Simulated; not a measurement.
# Second-order optical response of Ga2TeS (model structure)

How strongly does Ga2TeS (model structure) double the frequency of light? The cell was made here by substitution or stacking, whether or not such a phase is known.

Calculated with an electronic-structure code; DFT, PBE, plane-wave PAW, default files, scalar-relativistic, independent-particle optical response without local fields.

Report form: the programs' logs are mostly left out.

### 1. Starting point

The cell holds 4 atoms: 1 Te, 2 Ga and 1 S. Its edges and angles: a = 3.856 Å, b = 3.856 Å, c = 33.552 Å, α = 90.0°, β = 90.0°, γ = 120.0°. All Se replaced by Te in a single layer of Ga2SeS. Vacuum lies along c. The height across the vacuum is the one that the program set for its solve, not the one typed.

### 2. Relaxation

Spectra hang on bond lengths, so the cell is first brought to its minimum.

This step: DFT, PBE, plane-wave PAW, default files, scalar-relativistic, relaxation.

input.yaml reads:

```yaml
crystal:
  lattice:
    - [3.85593787, 0.0, 0.0]
    - [-1.92796893, 3.33934015, 0.0]
    - [0.0, 0.0, 20.71316188]
  atoms:
    - { symbol: Te, position: [0.0, 0.0, 0.38229798] }
    - { symbol: Ga, position: [0.66666667, 0.33333333, 0.56615765] }
    - { symbol: Ga, position: [0.66666667, 0.33333333, 0.4426425] }
    - { symbol: S, position: [0.0, 0.0, 0.61770202] }
  periodic: [true, true, false]
kpoints:
  mp_grid: { grid: [8, 8, 1] }
scf:
  occupations: { method: fermi_dirac, width: 0.05 }
hamiltonian:
  xc: pbe
  pseudopotentials: { kind: paw }
output:
  forces: true
  stress: true
relax:
  f_tol: 0.02
  max_steps: 50
  cell: {}
```

On the command line:

```console
$ dft run input.yaml --threads 4 --pin off --max-ram 8192MiB --backend cpu --events-out ev --progress --plain --runs-dir out
```

Elapsed: 5.4 s, on 4 threads of AMD EPYC 9R45, shared host; peak memory 0.8 GiB.

With the open boundary the program solves in a cell lengthened to 33.6 Å along the normal; volumes below are of that cell.

Relaxation path:

| step | energy less that of the first step (eV) | largest force component (eV/Å) | volume (Å³) |
| --- | --- | --- | --- |
| 1 | 0.0000 | 1.6244 | 432.02 |
| 2 | -0.0898 | 0.8987 | 439.87 |
| 3 | -0.1378 | 0.0747 | 442.57 |
| 4 | -0.1384 | 0.0059 | 441.45 |
| 5* | -0.1388 | 0.0059 | 441.45 |

Relaxation steps marked * repeat the geometry before them on a plane-wave basis chosen anew for their cell, so energy and pressure can jump there.

Forces are held to the 6 operations that the run works with; a distortion that breaks them can't arise in this run.

| cell as run | before | after | change |
| --- | --- | --- | --- |
| a (Å) | 3.856 | 3.898 | +1.1 % |
| b (Å) | 3.856 | 3.898 | +1.1 % |

The atoms that moved most (Å, along periodic axes as changes of fractional coordinates times the final cell, across vacuum about the mean position):

| atom | dx | dy | dz | length |
| --- | --- | --- | --- | --- |
| Ga3 | 0.000 | 0.000 | 0.103 | 0.103 |
| S4 | 0.000 | 0.000 | -0.097 | 0.097 |
| Te1 | 0.000 | 0.000 | -0.020 | 0.020 |
| Ga2 | 0.000 | 0.000 | 0.014 | 0.014 |

The relaxation ends with a largest force component of 0.0059 eV/Å.

### 3. Ground state and bands

The self-consistent density comes first; it also tells whether there is a gap, which decides the occupations and the need for a Drude term.

This step: DFT, PBE, plane-wave PAW, default files, scalar-relativistic, ground state.

input.yaml reads:

```yaml
crystal:
  lattice:
    - [3.8977709551, -2.9e-09, 0.0]
    - [-1.948885475, 3.3755686667, 0.0]
    - [0.0, 0.0, 33.5519239755]
  atoms:
    - { symbol: Te, position: [0.0, 0.0, 0.2354137336] }
    - { symbol: Ga, position: [0.6666666667, 0.3333333333, 0.3499386718] }
    - { symbol: Ga, position: [0.6666666667, 0.3333333333, 0.2763398136] }
    - { symbol: S, position: [0.0, 0.0, 0.3784334656] }
  periodic: [true, true, false]
kpoints:
  mp_grid: { grid: [8, 8, 1] }
  band_path:
    path:
      - [0.0, 0.0, 0.0]
      - [0.5, 0.0, 0.0]
      - [0.33333333, 0.33333333, 0.0]
      - [0.0, 0.0, 0.0]
    npoints: 20
scf:
  occupations: { method: fermi_dirac, width: 0.05 }
  n_extra_bands: 8
hamiltonian:
  xc: pbe
  pseudopotentials: { kind: paw }
output:
  forces: true
  stress: true
  populations: true
  write_bands: true
```

It took 3.8 s on 4 threads; peak memory 1.1 GiB; 14 s of CPU time.

Read-outs, printed or worked out from the files:

| Property | Result |
| --- | --- |
| free energy | -15449.8158 eV |
| Fermi energy | -4.734 eV |
| gap by band count | 0.9150 eV |
| electrons | 48 |
| symmetry operations | 6 |
| gap on the path | 0.915 eV |
| least direct gap on the path | 0.915 eV |

There is a gap, 0.92 eV on the path. The cell is left with forces up to 0.01 eV/Å after its relaxation.

### 4. Spectrum

The spectrum is a sum over vertical transitions between filled and empty bands at the fixed density, so many empty bands are needed.

This step: DFT, PBE, plane-wave PAW, default files, scalar-relativistic, independent-particle optical response without local fields.

input.yaml, the sections that differ from step 3:

```yaml
kpoints:
  mp_grid: { grid: [8, 8, 1] }
scf:
  occupations: { method: fixed }
output:
  optics:
    e_range: [0, 12]
    de: 0.05
    sigma: 0.1
    nscf_kmesh: { grid: [15, 15, 1] }
    bands: { spectra_wanted_up_to: 12 }
# crystal, hamiltonian: as in step 3
```

The job ended after 29 s (4 threads; peak memory 1.6 GiB; 1.8 min of CPU time).

Read-outs, printed or worked out from the files:

| Item | Value |
| --- | --- |
| static polarisability along x | 5.650 Å |
| onset (0.5 % absorbance, or the direct gap if higher) | 2.385 eV |
| strongest absorbance peak | 3.427 eV |
| peak absorbance | 27.41 % |
| least direct gap on the mesh | 0.9150 eV |
| bands summed | 79 |
| spectra valid up to | 18.29 eV |
| program's estimate of the k-sum error in Im epsilon | 0.04 % |
| electrons in the f-sum | 19.77 |

The absorbance of the free sheet, E ∥ x or y has structure finer than the step of the table below, so its rows give means over 0.5 eV, whole bins alone (the curve runs from 0 to 12 eV). Peaks (eV: height): 3.45: 27.3, 4.40: 25.1, 5.65: 21.0.

The absorbance of the free sheet, E ∥ x or y by photon energy; means over each step:

| photon energy (eV) | absorbance of the free sheet, E ∥ x or y (%) |
| --- | --- |
| 0.5 | 2.9e-4 |
| 1.0 | 0.267 |
| 1.5 | 0.248 |
| 2.0 | 0.460 |
| 2.5 | 1.51 |
| 3.0 | 8.76 |
| 3.5 | 23.1 |
| 4.0 | 18.5 |
| 4.5 | 22.5 |
| 5.0 | 18.9 |
| 5.5 | 18.4 |
| 6.0 | 15.7 |
| 6.5 | 13.6 |
| 7.0 | 12.3 |
| 7.5 | 9.98 |
| 8.0 | 8.59 |
| 8.5 | 7.10 |
| 9.0 | 7.71 |
| 9.5 | 6.47 |
| 10.0 | 4.93 |
| 10.5 | 4.49 |
| 11.0 | 4.20 |
| 11.5 | 3.36 |

### 5. Second-order susceptibility

The static χ(2) follows from first-order wave functions by the 2n+1 theorem, local fields included.

This step: DFT, PBE, plane-wave PAW, default files, scalar-relativistic, static second-order response by perturbation theory.

input.yaml, as its differences from that of step 4:

```diff
@@ -18,8 +18,3 @@
   pseudopotentials: { kind: paw }
-output:
-  optics:
-    e_range: [0, 12]
-    de: 0.05
-    sigma: 0.1
-    nscf_kmesh: { grid: [15, 15, 1] }
-    bands: { spectra_wanted_up_to: 12 }
+dielectric:
+  raman: true
```

The job ended after 7.9 min (4 threads; peak memory 4.2 GiB; 28 min of CPU time).

This step gave:

- largest chi(2) component at low energy: 93.75 nm pm/V

Static second-order susceptibility; symmetry ties some of these components together, cell value times cell height. Chi2, by row:

| component | χ(2) (nm·pm/V) |
| --- | --- |
| xxy | -93.75 |
| xxz | -2.25 |
| yyy | 93.75 |
| yyz | -2.25 |

### 6. What came out

- gap on the path: 0.915 eV
- least direct gap on the path: 0.915 eV
- static polarisability along x: 5.65 Å
- onset (0.5 % absorbance, or the direct gap if higher): 2.39 eV
- strongest absorbance peak: 3.43 eV
- peak absorbance: 27.4 %
- largest chi(2) component at low energy (second-order susceptibility): 93.7 nm pm/V

**Reading.** The largest component at low energy is 93.7 nm pm/V. In the base spectrum excitons and phonon-assisted transitions are missing, and so are local fields; PBE gaps are as a rule too small, which pulls the onset down and the polarisability up. In the base run ε includes the program's bounded estimate of what the bands above those summed add. Spin-orbit coupling is left out although heavy atoms are present. In the base run the cell is 33.6 Å high, and the in-plane polarisability is (ε − 1) times that height over 4π; a run in another cell uses its own height.

[Logs are printed without paths, hosts, clocks, repeated set-up lines and the standing remarks that a program may print on its own settings, such as how far it seeks lower states.]

[Hosts, paths, dates, database ids (printed as entryN), source tags and the programs' standing remarks are cut or masked in the printed files.]
